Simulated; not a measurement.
## Magnetic state of TlFeCuSe2 from several starts

Does TlFeCuSe2 prefer parallel or opposed moments?

Program: an electronic-structure code. Level of theory: PBEsol; plane-wave spin-polarised DFT, collinear, default PAW files, self-consistent single point. Results are calculated unless marked as measured.

In doubt: couplings from runs with rigid moments are approximate, which bears on exchange couplings and what follows from them.

## 1. The structure

It takes space group I-4m2 (No. 119, tetragonal). The conventional cell has a = 3.905 Å, b = 3.905 Å, c = 13.829 Å, α = 90.00°, β = 90.00°, γ = 90.00°. Tl has 8 Se at 3.44 Å nearest. Nearest to Fe lie 4 Se at 2.41 Å. Nearest to Cu lie 4 Se at 2.41 Å. Nearest to Se lie 2 Fe at 2.41 Å and 2 Cu at 2.41 Å and 4 Tl at 3.44 Å. Farther neighbours and most contacts between anions are not listed.

## 2. Run 1 (ferro ++)

The first start has every moment pointing the same way.

Contents of input.yaml:

```yaml
crystal:
  lattice:
    - [-1.952703, 1.952703, 6.9147]
    - [1.952703, -1.952703, 6.9147]
    - [1.952703, 1.952703, -6.9147]
  atoms:
    - { symbol: Tl, position: [0.0, 0.0, 0.0] }
    - { symbol: Fe, position: [0.75, 0.25, 0.5], spin: 4.0 }
    - { symbol: Cu, position: [0.25, 0.75, 0.5], spin: 1.0 }
    - { symbol: Se, position: [0.648259, 0.648259, 0.0] }
    - { symbol: Se, position: [0.351741, 0.351741, 0.0] }
magnetization:
  spin_polarized: true
kpoints:
  mp_grid: { grid: [8, 8, 8] }
hamiltonian:
  xc: pbesol
scf:
  occupations: { method: fermi_dirac, width: 0.02 }
  lower_state_search: "off"
checkpoint:
  write: ground.run
  compress: false
  write_wavefunctions: false
  write_every: 100000
```

Command:

```console
$ dft run input.yaml --threads 4 --pin off --max-ram 8192MiB --backend cpu --events-out ev --progress --plain --runs-dir out
```

Numbers of over 12 decimals in the logs are rounded to 6 here.

Output:

```text
basis.fft_grid_basis auto: the FFT boxes are laid along the combinations [[1, 0, 1], [0, 1, 1], [0, 0, 1]] of the cell's own vectors, 3.905, 3.905 and 7.446 Å long. The dense box has 27×27×50 points. Along the cell's own vectors, as sized, it would have 50×50×50, 3.43 times as many. Of the 8 symmetry operations that the crystal satisfies within crystal.symmetry.tolerance (time reversal apart; of a slab, those that ke [...]
Engine: dft, aarch64-unknown-linux-gnu
Pseudopotentials: kind: paw
Pseudopotential: Tl, paw, valence charge 13, recommended cutoff 420 eV (normal), Tl.paw
Pseudopotential: Fe, paw, valence charge 16, recommended cutoff 420 eV (normal), Fe.paw
Pseudopotential: Cu, paw, valence charge 19, recommended cutoff 420 eV (normal), Cu.paw
Pseudopotential: Se, paw, valence charge 16, recommended cutoff 420 eV (normal), Se.paw
Functional definition: PBEsol
  exchange = pbesol_x
  correlation = pbesol_c
Crystal: 5 atoms, lattice volume = 105.464 Å³
Basis set: ecut = 420 eV, 2083 PW (Γ), FFT grids on a1+a3, a2+a3, a3
Bands: 51, of which v1, the nominal top of the filled ones, is band 40 counted from 1 (39 counted from 0)
Symmetry: 8 space group operations
Space group: I-4m2 (ITA 119), of the structure as read, at distance tolerance 4.7e-5 Å
Magnetic group: BNS 119.315 (UNI 975), of the structure as read, at distance tolerance 4.7e-5 Å
k-points: 59 of 512 (time reversal used)
Non-local potential: Tl, projectors of the file, l = 0: 2, l = 1: 2, l = 2: 2, l = 3: 1
Non-local potential: Fe, projectors of the file, l = 0: 3, l = 1: 2, l = 2: 3, l = 3: 1
Non-local potential: Cu, projectors of the file, l = 0: 3, l = 1: 2, l = 2: 3, l = 3: 1
Non-local potential: Se, projectors of the file, l = 0: 2, l = 1: 2, l = 2: 3, l = 3: 1
PAW form: soft (Blöchl's): semilocal exchange-correlation on the pseudo side does not see the compensation charge
PAW frozen core: Tl, regenerated for the run's functional, and the local potential with it (the file was generated under x = pbe(κ = 0.804, μ = 0.219515), c = pbe(β = 0.066725))
PAW frozen core: Fe, regenerated for the run's functional, and the local potential with it (the file was generated under x = pbe(κ = 0.804, μ = 0.219515), c = pbe(β = 0.066725))
PAW frozen core: Cu, regenerated for the run's functional, and the local potential with it (the file was generated under x = pbe(κ = 0.804, μ = 0.219515), c = pbe(β = 0.066725))
PAW frozen core: Se, regenerated for the run's functional, and the local potential with it (the file was generated under x = pbe(κ = 0.804, μ = 0.219515), c = pbe(β = 0.066725))
PAW one-centre angular grid: Tl, 590 points (default); XC on 64 Gauss nodes
PAW one-centre angular grid: Fe, 590 points (default); XC on 64 Gauss nodes
PAW one-centre angular grid: Cu, 590 points (default); XC on 64 Gauss nodes
PAW one-centre angular grid: Se, 590 points (default); XC on 64 Gauss nodes
Initial density: superposition of atomic densities (chi_scale 0.1, normalization cell, long waves kept (reshape's long-wave potential 0.18 eV rms))
Starting moments: Σ|m| = 5 μB on 2 of 5 sites
Initial wavefunctions: pseudopotential atomic-orbital guess
Functional: x = pbesol(κ = 0.804, μ = 0.123457), c = pbesol(β = 0.046)
SCF iter   1: F=—  HF=-33186.374335 eV  |F-HF|=—  |Δ(HF+E_count)|=         —  Δρ=2.17e-1 (↑9.10e-2 ↓2.17e-1)  dr2=8.13e1  dr2_m=9.00e0  M=2.577 μB ∫|m|=2.637 μB  β_m=0.30  ethr=3.10e-3  ⟨swp⟩=6.6  Hψ=21442  notcnv=0
preconditioner: auto → Kerker (q_TF=auto, 2.605 Å⁻¹)  [metal: Δε(μ)=0.007 eV  Ē_g=10.785 eV  σ=0.020 eV  W_gap=0.09  n_scr=32 (ndim 8)  ℏωp=24.0 eV  f_vac=0.000  D(μ)=4.72/eV (n_scr^D=42)]
spin=Collinear: Kerker preconditioning applied to the charge; magnetization (m = ρ↑ − ρ↓) channel mixes plain (no charge-response kernel on spin).
SCF iter   2: F=—  HF=-33188.615322 eV  |F-HF|=—  |Δ(HF+E_count)|=    2.24e0  Δρ=1.42e-1 (↑1.01e-1 ↓1.42e-1)  dr2=4.92e1  dr2_m=2.16e0  M=3.586 μB ∫|m|=3.800 μB  β_m=0.30  ethr=3.10e-3  ⟨swp⟩=4.0  Hψ=15635  notcnv=0  defer=444
SCF iter   3: F=—  HF=-33183.113938 eV  |F-HF|=—  |Δ(HF+E_count)|=    5.50e0  Δρ=5.37e-2 (↑2.11e-2 ↓5.37e-2)  dr2=2.33e0  dr2_m=8.00e-1  M=3.417 μB ∫|m|=3.463 μB  β_m=0.30  ethr=3.10e-3  ⟨swp⟩=3.1  Hψ=13249  notcnv=0  defer=502
SCF iter   4: F=—  HF=-33182.716880 eV  |F-HF|=—  |Δ(HF+E_count)|=   3.97e-1  Δρ=2.35e-2 (↑2.35e-2 ↓1.91e-2)  dr2=6.44e-1  dr2_m=3.36e-1  M=3.323 μB ∫|m|=3.375 μB  β_m=0.30  ethr=2.91e-3  ⟨swp⟩=2.1  Hψ=9159  notcnv=0  defer=492
SCF iter   5: F=—  HF=-33182.695779 eV  |F-HF|=—  |Δ(HF+E_count)|=   2.11e-2  Δρ=2.55e-2 (↑2.55e-2 ↓1.56e-2)  dr2=1.03e0  dr2_m=1.38e-1  M=3.322 μB ∫|m|=3.376 μB  β_m=0.30  ethr=8.05e-4  ⟨swp⟩=3.0  Hψ=10986  notcnv=0  defer=492
SCF iter   6: F=—  HF=-33182.567752 eV  |F-HF|=—  |Δ(HF+E_count)|=   1.28e-1  Δρ=1.34e-2 (↑9.27e-3 ↓1.34e-2)  dr2=6.54e-2  dr2_m=1.16e-1  M=3.504 μB ∫|m|=3.554 μB  β_m=0.30  ethr=8.05e-4  ⟨swp⟩=2.0  Hψ=8161  notcnv=0  defer=493
Mixer restart at iter 6: flushing history
spin-set hold released at iteration 6 (site moments contracting): the magnetisation degrees of freedom join the quasi-Newton model from the next iteration; the mixer history was flushed
SCF iter   7: F=—  HF=-33182.571075 eV  |F-HF|=—  |Δ(HF+E_count)|=   3.32e-3  Δρ=8.50e-3 (↑7.52e-3 ↓8.50e-3)  dr2=1.70e-2  dr2_m=5.83e-2  M=3.464 μB ∫|m|=3.517 μB  β_m=0.59  ethr=8.18e-5  ⟨swp⟩=2.0  Hψ=7350  notcnv=0  defer=494
SCF iter   8: F=—  HF=-33182.607992 eV  |F-HF|=—  |Δ(HF+E_count)|=   3.69e-2  Δρ=1.57e-2 (↑4.18e-3 ↓1.57e-2)  dr2=4.10e-1  dr2_m=3.56e-2  M=3.596 μB ∫|m|=3.652 μB  β_m=0.32  ethr=2.12e-5  ⟨swp⟩=3.0  Hψ=11755  notcnv=0  defer=494  recentre
SCF iter   9: F=—  HF=-33182.575670 eV  |F-HF|=—  |Δ(HF+E_count)|=   3.23e-2  Δρ=2.67e-3 (↑2.52e-3 ↓2.67e-3)  dr2=8.12e-3  dr2_m=4.67e-3  M=3.444 μB ∫|m|=3.502 μB  β_m=0.55  ethr=2.12e-5  ⟨swp⟩=3.0  Hψ=13077  notcnv=0  defer=495
SCF iter  10: F=—  HF=-33182.575707 eV  |F-HF|=—  |Δ(HF+E_count)|=   3.68e-5  Δρ=1.31e-3 (↑3.54e-4 ↓1.31e-3)  dr2=2.55e-3  dr2_m=3.35e-4  M=3.442 μB ∫|m|=3.500 μB  β_m=0.54  ethr=1.02e-5  ⟨swp⟩=2.0  Hψ=7743  notcnv=0  defer=495
SCF iter  11: F=—  HF=-33182.575488 eV  |F-HF|=—  |Δ(HF+E_count)|=   2.19e-4  Δρ=8.03e-4 (↑5.29e-4 ↓8.03e-4)  dr2=1.47e-3  dr2_m=9.02e-5  M=3.442 μB ∫|m|=3.501 μB  β_m=0.51  ethr=3.19e-6  ⟨swp⟩=2.0  Hψ=8617  notcnv=0  defer=495
SCF iter  12: F=—  HF=-33182.575312 eV  |F-HF|=—  |Δ(HF+E_count)|=   1.76e-4  Δρ=2.41e-4 (↑1.61e-4 ↓2.41e-4)  dr2=2.54e-4  dr2_m=3.50e-6  M=3.445 μB ∫|m|=3.504 μB  β_m=0.76  ethr=1.84e-6  ⟨swp⟩=2.0  Hψ=6648  notcnv=0  defer=495
SCF iter  13: F=—  HF=-33182.575314 eV  |F-HF|=—  |Δ(HF+E_count)|=   2.27e-6  Δρ=3.19e-4 (↑1.31e-4 ↓3.19e-4)  dr2=2.08e-4  dr2_m=1.47e-5  M=3.446 μB ∫|m|=3.504 μB  β_m=0.87  ethr=3.17e-7  ⟨swp⟩=2.1  Hψ=6557  notcnv=0  defer=495
SCF iter  14: F=—  HF=-33182.575299 eV  |F-HF|=—  |Δ(HF+E_count)|=   1.47e-5  Δρ=4.48e-5 (↑4.19e-5 ↓4.48e-5)  dr2=9.78e-6  dr2_m=5.35e-8  M=3.444 μB ∫|m|=3.502 μB  β_m=0.79  ethr=2.59e-7  ⟨swp⟩=1.4  Hψ=5573  notcnv=0  defer=495
SCF iter  15: F=—  HF=-33182.575296 eV  |F-HF|=—  |Δ(HF+E_count)|=   3.79e-6  Δρ=2.27e-5 (↑1.45e-5 ↓2.27e-5)  dr2=1.93e-6  dr2_m=3.12e-8  M=3.443 μB ∫|m|=3.502 μB  β_m=0.89  ethr=1.22e-8  ⟨swp⟩=2.0  Hψ=9240  notcnv=0  defer=495
SCF iter  16: F=—  HF=-33182.575296 eV  |F-HF|=—  |Δ(HF+E_count)|=   9.86e-8  Δρ=3.66e-5 (↑8.91e-6 ↓3.66e-5)  dr2=2.82e-6  dr2_m=2.29e-7  M=3.444 μB ∫|m|=3.502 μB  β_m=0.89  ethr=2.41e-9  ⟨swp⟩=2.1  Hψ=7273  notcnv=0  defer=495
SCF iter  17: F=—  HF=-33182.575296 eV  |F-HF|=—  |Δ(HF+E_count)|=   8.80e-8  Δρ=2.12e-5 (↑1.20e-5 ↓2.12e-5)  dr2=9.44e-7  dr2_m=3.46e-8  M=3.443 μB ∫|m|=3.502 μB  β_m=0.69  ethr=2.41e-9  ⟨swp⟩=2.0  Hψ=6467  notcnv=0  defer=495
SCF iter  18: F=-33182.575295 eV  HF=-33182.575295 eV  |F-HF|=5.76e-8  |Δ(HF+E_count)|=   1.29e-7  Δρ=2.92e-6 (↑2.14e-6 ↓2.92e-6)  dr2=4.91e-8  dr2_m=3.30e-10  M=3.444 μB ∫|m|=3.502 μB  ethr=1.25e-10  ⟨swp⟩=2.0  Hψ=16130  notcnv=0
SCF 1 converged in 18 iterations: F = -33182.575295 eV  dr2 = 4.91e-8
  greatest PAW one-centre occupation: 1.004 electrons in one spin orbital (limit 2), on the Fe atom at site 1 (counted from 0), in its partial waves of l = 1
SCF converged after 18 iterations
Magnetization: 3.4437 μB (41.7218 up, 38.2782 down)
Absolute magnetization: 3.4906 μB (∫|ρ↑−ρ↓|, with the PAW one-centre terms)
Spin contamination: 0.0977 ħ² per cell (⟨S²⟩ above its minimum at these occupations)
Per-site moments (μB) at R_I (Å): [(0.028626, 1.418782), (2.733063, 0.992810), (0.141101, 0.992810), (0.092918, 0.992810), (0.092918, 0.992810)]
Free energy (F): -33182.575295 eV
Harris-Foulkes:  -33182.575295 eV  (|F-HF|=5.76e-8)
Internal energy: -33182.571062 eV  (E = F + TS)
E sigma→0 (E₀):  -33182.573179 eV
Entropy (-TS):   -0.004233 eV (-0.847 meV/atom)
Fermi energy:    10.770365 eV
--- Per-component energies (eV) ---
  E_band       = -1513.625410
  E_kinetic    = 1218.429852
  E_local      = -16162.276667  (includes V_loc(G=0)·N_el)
  E_nonlocal   = -241.223052
  E_hartree    = 7435.104567
  E_xc         = -640.203129
  E_vxc        = -603.167846  (∫ρ·V_xc dr)
  E_paw        = -16720.812274  (= ΣΔE_a)
  E_vpaw       = -595.620812  (= ΣTr[D̂ρ^β])
  E_aug_tail   = 0.000001  (compensation charges beyond the density's cutoff)
  E_ewald      = -8074.030930
  E_core_change = 2.440570  (= ΣΔE_core)
  E_smearing   = -0.004233  (= −TS)
  E_closure    = -0.000000  (closes the sum)
  Σ components = -33182.575295   (vs F -33182.575295, Δ=0.00e0)
```

Wall time 28 s (4 threads of Arm Neoverse V2, shared host); peak memory 0.71 GiB; 1.8 min of CPU time.

Site moment by atom:

| atom | site moment (μB) |
| --- | --- |
| Tl1 | 0.03 |
| Fe2 | 2.73 |
| Cu3 | 0.14 |
| Se4 | 0.09 |
| Se5 | 0.09 |

The run ends ferromagnetic, with moments up to 2.73 μB; some typed moments fell under 0.15 μB.

## 3. Start 2: ferri +−

Opposed moments come next; the k mesh has the same density, so that energies compare.

Edit input.yaml of step 2 so:

```diff
@@ -8,3 +8,3 @@
     - { symbol: Fe, position: [0.75, 0.25, 0.5], spin: 4.0 }
-    - { symbol: Cu, position: [0.25, 0.75, 0.5], spin: 1.0 }
+    - { symbol: Cu, position: [0.25, 0.75, 0.5], spin: -1.0 }
     - { symbol: Se, position: [0.648259, 0.648259, 0.0] }
```

Output:

```text
[...]
Crystal: 5 atoms, lattice volume = 105.464 Å³
Basis set: ecut = 420 eV, 2083 PW (Γ), FFT grids on a1+a3, a2+a3, a3
Bands: 51, of which v1, the nominal top of the filled ones, is band 40 counted from 1 (39 counted from 0)
[... 1 set-up line left out ...]
[...]
k-points: 59 of 512 (time reversal used)
[...]
Starting moments: Σ|m| = 5 μB on 2 of 5 sites
[...]
SCF iter   1: F=—  HF=-33186.173935 eV  |F-HF|=—  |Δ(HF+E_count)|=         —  Δρ=2.22e-1 (↑8.55e-2 ↓2.22e-1)  dr2=8.10e1  dr2_m=9.90e0  M=0.415 μB ∫|m|=1.983 μB  β_m=0.30  ethr=3.10e-3  ⟨swp⟩=6.0  Hψ=20907  notcnv=0  defer=1
[...]
SCF iter  17: F=-33182.575295 eV  HF=-33182.575295 eV  |F-HF|=6.48e-8  |Δ(HF+E_count)|=   2.40e-7  Δρ=5.78e-6 (↑2.59e-6 ↓5.78e-6)  dr2=9.93e-8  dr2_m=1.09e-8  M=3.444 μB ∫|m|=3.502 μB  ethr=1.25e-10  ⟨swp⟩=2.0  Hψ=16264  notcnv=0
SCF 1 converged in 17 iterations: F = -33182.575295 eV  dr2 = 9.93e-8
[...]
SCF converged after 17 iterations
Magnetization: 3.4437 μB (41.7219 up, 38.2781 down)
Absolute magnetization: 3.4906 μB (∫|ρ↑−ρ↓|, with the PAW one-centre terms)
[...]
Per-site moments (μB) at R_I (Å): [(0.028626, 1.418782), (2.733088, 0.992810), (0.141098, 0.992810), (0.092922, 0.992810), (0.092922, 0.992810)]
Free energy (F): -33182.575295 eV
[...]
Internal energy: -33182.571062 eV  (E = F + TS)
E sigma→0 (E₀):  -33182.573179 eV
Entropy (-TS):   -0.004234 eV (-0.847 meV/atom)
Fermi energy:    10.770326 eV
[...]
```

It took 28 s on 4 threads; peak memory 0.71 GiB.

Site moment by atom:

| atom | site moment (μB) |
| --- | --- |
| Tl1 | 0.03 |
| Fe2 | 2.73 |
| Cu3 | 0.14 |
| Se4 | 0.09 |
| Se5 | 0.09 |

The run ends ferromagnetic, with moments up to 2.73 μB; some typed moments fell under 0.15 μB.

## 4. Start 3: antiferro q=(0,0,1/2) +−+−

Wavevectors q are in fractions of the reciprocal vectors of the first cell as typed.

The cell is doubled to 10 atoms to hold this order.

input.yaml, the sections that differ from step 3:

```yaml
crystal:
  lattice:
    - [-1.952703, 1.952703, 6.9147]
    - [1.952703, -1.952703, 6.9147]
    - [3.905406, 3.905406, -13.8294]
  atoms:
    - { symbol: Tl, position: [0.0, 0.0, 0.0] }
    - { symbol: Tl, position: [0.0, 0.0, 0.5] }
    - { symbol: Fe, position: [0.75, 0.25, 0.25], spin: 4.0 }
    - { symbol: Fe, position: [0.75, 0.25, 0.75], spin: -4.0 }
    - { symbol: Cu, position: [0.25, 0.75, 0.25], spin: 1.0 }
    - { symbol: Cu, position: [0.25, 0.75, 0.75], spin: -1.0 }
    - { symbol: Se, position: [0.648259, 0.648259, 0.0] }
    - { symbol: Se, position: [0.648259, 0.648259, 0.5] }
    - { symbol: Se, position: [0.351741, 0.351741, 0.0] }
    - { symbol: Se, position: [0.351741, 0.351741, 0.5] }
kpoints:
  mp_grid: { grid: [8, 8, 4] }
# magnetization, hamiltonian, scf, checkpoint: as in step 3
```

Output:

```text
[...]
Crystal: 10 atoms, lattice volume = 210.929 Å³
Basis set: ecut = 420 eV, 4129 PW (Γ), FFT grids on a1+a2+a3, a2, −a1+a2
Bands: 102, of which v1, the nominal top of the filled ones, is band 80 counted from 1 (79 counted from 0)
Symmetry: 4 space group operations
[...]
k-points: 55 of 256 (time reversal used)
[...]
Free energy (F): -66365.285351 eV
[...]
Internal energy: -66365.268918 eV  (E = F + TS)
E sigma→0 (E₀):  -66365.277135 eV
Entropy (-TS):   -0.016433 eV (-1.643 meV/atom)
Fermi energy:    11.024276 eV
[...]
[key lines of the parts left out:]
SCF converged after 19 iterations
Magnetization: 0.0000 μB (80.0000 up, 80.0000 down)
```

Elapsed: 53 s, on 4 threads; peak memory 1.6 GiB.

Site moment by atom:

| atom | site moment (μB) |
| --- | --- |
| Tl1 | 0.00 |
| Tl2 | 0.00 |
| Fe3 | 2.64 |
| Fe4 | -2.64 |
| Cu5 | 0.00 |
| Cu6 | 0.00 |
| Se7 | 0.00 |
| Se8 | 0.00 |
| Se9 | 0.00 |
| Se10 | 0.00 |

The run ends antiferromagnetic, with moments up to 2.64 μB; some typed moments fell under 0.15 μB, 13.5 meV an atom below the first run in free energy.

## 5. Run 4 (antiferro q=(0,1/2,0) +−+−)

The density is converged from the given moments; the state reached depends on that start.

The cell is doubled to 10 atoms to hold this order.

This run holds the same structure in another cell (b 7.446 → 14.891 Å, c 14.891 → 7.446 Å).

input.yaml, the sections that differ from step 4:

```yaml
crystal:
  lattice:
    - [-1.952703, 1.952703, 6.9147]
    - [3.905406, -3.905406, 13.8294]
    - [1.952703, 1.952703, -6.9147]
  atoms:
    - { symbol: Tl, position: [0.0, 0.0, 0.0] }
    - { symbol: Tl, position: [0.0, 0.5, 0.0] }
    - { symbol: Fe, position: [0.75, 0.125, 0.5], spin: 4.0 }
    - { symbol: Fe, position: [0.75, 0.625, 0.5], spin: -4.0 }
    - { symbol: Cu, position: [0.25, 0.375, 0.5], spin: 1.0 }
    - { symbol: Cu, position: [0.25, 0.875, 0.5], spin: -1.0 }
    - { symbol: Se, position: [0.648259, 0.3241295, 0.0] }
    - { symbol: Se, position: [0.648259, 0.8241295, 0.0] }
    - { symbol: Se, position: [0.351741, 0.1758705, 0.0] }
    - { symbol: Se, position: [0.351741, 0.6758705, 0.0] }
kpoints:
  mp_grid: { grid: [8, 4, 8] }
# magnetization, hamiltonian, scf, checkpoint: as in step 4
```

Output:

```text
[...]
Crystal: 10 atoms, lattice volume = 210.929 Å³
Basis set: ecut = 420 eV, 4129 PW (Γ), FFT grids on a1+a3, a2+2a3, a3
Bands: 102, of which v1, the nominal top of the filled ones, is band 80 counted from 1 (79 counted from 0)
Symmetry: 2 space group operations
[...]
k-points: 78 of 256 (time reversal used)
[...]
Free energy (F): -66365.133181 eV
[...]
Internal energy: -66365.120712 eV  (E = F + TS)
E sigma→0 (E₀):  -66365.126947 eV
Entropy (-TS):   -0.012468 eV (-1.247 meV/atom)
Fermi energy:    10.927805 eV
[...]
[key lines of the parts left out:]
SCF converged after 21 iterations
Magnetization: 0.0000 μB (80.0000 up, 80.0000 down)
```

It took 83 s on 4 threads; peak memory 2 GiB; 5.5 min of CPU time.

The run ends antiferromagnetic, with moments up to 2.75 μB; some typed moments fell under 0.15 μB, 1.74 meV an atom above the first run in free energy.

## 6. The states side by side

Lowest of the starts tried; no proof of the ground state; magnetic atoms are those with over 0.25 μB in the lowest state with moments; «order kept» is no where a typed moment turned over or fell under 0.15 μB. Ranking, by row:

| typed order | final state | order kept | energy over the lowest (meV an atom) | energy (meV a magnetic atom) | largest moment (μB) | net moment (μB a cell) | atoms |
| --- | --- | --- | --- | --- | --- | --- | --- |
| antiferro q=(0,0,1/2) +-+- | antiferromagnetic | no | 0 | 0 | 2.64 | 0 | 10 |
| ferro ++ | ferromagnetic | no | 13.48 | 67.38 | 2.733 | 3.444 | 5 |
| ferri +- | ferromagnetic | no | 13.48 | 67.38 | 2.733 | 3.444 | 5 |
| antiferro q=(0,1/2,0) +-+- | antiferromagnetic | no | 15.22 | 76.08 | 2.747 | 0 | 10 |

## 7. What came out

```json
{
 "lowest state found": "antiferromagnetic (typed antiferro q=(0,0,1/2) +−+−)",
 "largest site moment in that state": "2.64 μB",
 "net moment a cell in that state": "0 μB",
 "next state": "ferromagnetic, 67.4 meV a magnetic atom higher"
}
```

In words: Of the runs that finished, the antiferromagnetic state from the start «antiferro q=(0,0,1/2) +−+−» lies lowest, with moments up to 2.64 μB, 67 meV a magnetic atom below the next, a ferromagnetic state. A coupling run on the lowest state with moments reads a negative rotation (-0.013 meV a cell at q = (0.10, 0.10, -0.20) of its cell, a point of a coarse mesh), so another order, collinear or not, may lie lower; for orders in the ranking the self-consistent energies outweigh this reading.

Caveats: Only free energies at a smearing of 0.02 eV are compared; with states at the Fermi level the differences shift at zero width. Only the starts of this study were tried, which is no proof of the ground state: further patterns and wavevectors are not in the ranking. The cell is a computed entry of a database, at its computed volume; whether it is the phase that this substance takes at low temperature was not checked, so the results belong to this structure alone. The program's own search for lower states was off in the run that this rests on. This state has no gap, for one spin at least. Whether the real crystal is a metal was not checked: correlation or a distortion that this level or cell lacks can open a gap in such compounds.

[Logs and program files are shortened in this print: banners, set-up blocks, solver, clock and traceback lines can be left out without a mark of their own.]

[Logs are printed without paths, hosts, clocks, repeated set-up lines and the standing remarks that a program may print on its own settings, such as how far it seeks lower states.]

[Hosts, paths, dates, database ids (printed as entryN), source tags and the programs' standing remarks are cut or masked in the printed files.]

[Where a cell is said to come from a database of computed structures, the database is the Materials Project.]
